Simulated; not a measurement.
# BAs: lattice thermal conductivity against temperature, fitted and tested on a withheld row

System: BAs, 1 B and 1 As in the cell, space group F-43m. Cell as run: a = 3.382, b = 3.382, c = 3.382 Å, angles 60.0, 60.0, 60.0°, 2 atoms. From the study “BAs (F-43m): lattice thermal conductivity”.

Method: DFT r2SCAN, scalar-relativistic, plane waves, PAW; PAW set soft_1. Settings shared by all rows: cutoff 500 eV, 12×12×12 k-mesh, fixed occupations, search for lower states off, third order supercell 3×3×3, pair cutoff 4.115 Å, distances inside cutoff 3, atoms in the supercell 54, q-mesh of the transport sums 23×23×23, isotopes natural, dipole term asked on, 6×6×6 q-mesh, PAW set soft 1. The program's warnings: phonon interpolation lacks quadrupole term and rigid motions undeclared. A measured thermal conductivity near room temperature is 1160 W/m/K (arxiv:1910.02152); the calculated 1790 W/m/K differs by +54 %. Four-phonon, defect and boundary scattering, which are left out, would lower the calculated value; thermal expansion is left out too. The conductivities include the coherence part between close branches; the shares for grains, isotopes, branches and paths are of the relaxation-time populations alone. Cubic couplings among atoms farther apart than the pair cutoff are dropped, and neither the cutoff nor the q-mesh was shown to be converged here.

Results; the value marked ? is withheld:

```tsv
temperature (K)	lattice thermal conductivity (W/m/K)
100	3176
150	2716
200	2336
300	?
400	1439
500	1201
600	1029
800	799
```

**Question.** Choose a law, fit it, and give the withheld lattice thermal conductivity (temperature = 300 K).

**Law.** When phonons scatter mainly on other phonons, their number grows with T and κ falls roughly as 1/T at high temperature, a straight line of ln κ against ln T. Only rows from 300 K up are used. In symbols, ln κ = c0 + c1 ln T, with lattice thermal conductivity in W/m/K.

**Fit.** Least squares on 4 rows: the means are 6.3219 for ln T and 6.99557 for ln κ; the sums about the means are Sxx = 0.257854 and Sxy = -0.219132. So c1 = Sxy/Sxx = -0.84983 and c0 = 6.99557 − c1 × 6.3219 = 12.368.

```tsv
temperature (K)	ln T	ln κ	computed	fit	computed − fit
400	5.9915	7.2717	1439	1445.5	-6.5
500	6.2146	7.0909	1201	1195.9	5.1
600	6.3969	6.9363	1029	1024.3	4.7
800	6.6846	6.6834	799	802.1	-3.1
```

The exponent is c1 = -0.85, against −1 for the simple law.

**Prediction.** At temperature = 300 K, ln T = 5.7038, the fit gives ln κ = 7.5207, so the law predicts 1845.9 W/m/K. The computed value is 1790 W/m/K, 55.9 below the prediction (3.0 % of it). The row lies beyond the fitted rows, so this is an extrapolation.

So the prediction fails: the law follows the fitted rows but not this one.

The run (finite-displacement phonons and thermal conductivity, r2SCAN, BAs, 2 atoms in the unit cell, k-mesh 12×12×12, cutoff 500 eV, q-mesh 6×6×6, third-order supercell 3×3×3, dense mesh 23×23×23) took 12 min on 1 × NVIDIA GB200 (shared by up to 2 runs) with 18 threads of Arm Neoverse V2, shared host.

[Logs are printed without paths, hosts, clocks, repeated set-up lines and the standing remarks that a program may print on its own settings, such as how far it seeks lower states.]

[Hosts, paths, dates, database ids (printed as entryN), source tags and the programs' standing remarks are cut or masked in the printed files.]

[A step with changed settings may run another functional than the one named; its input shows which.]
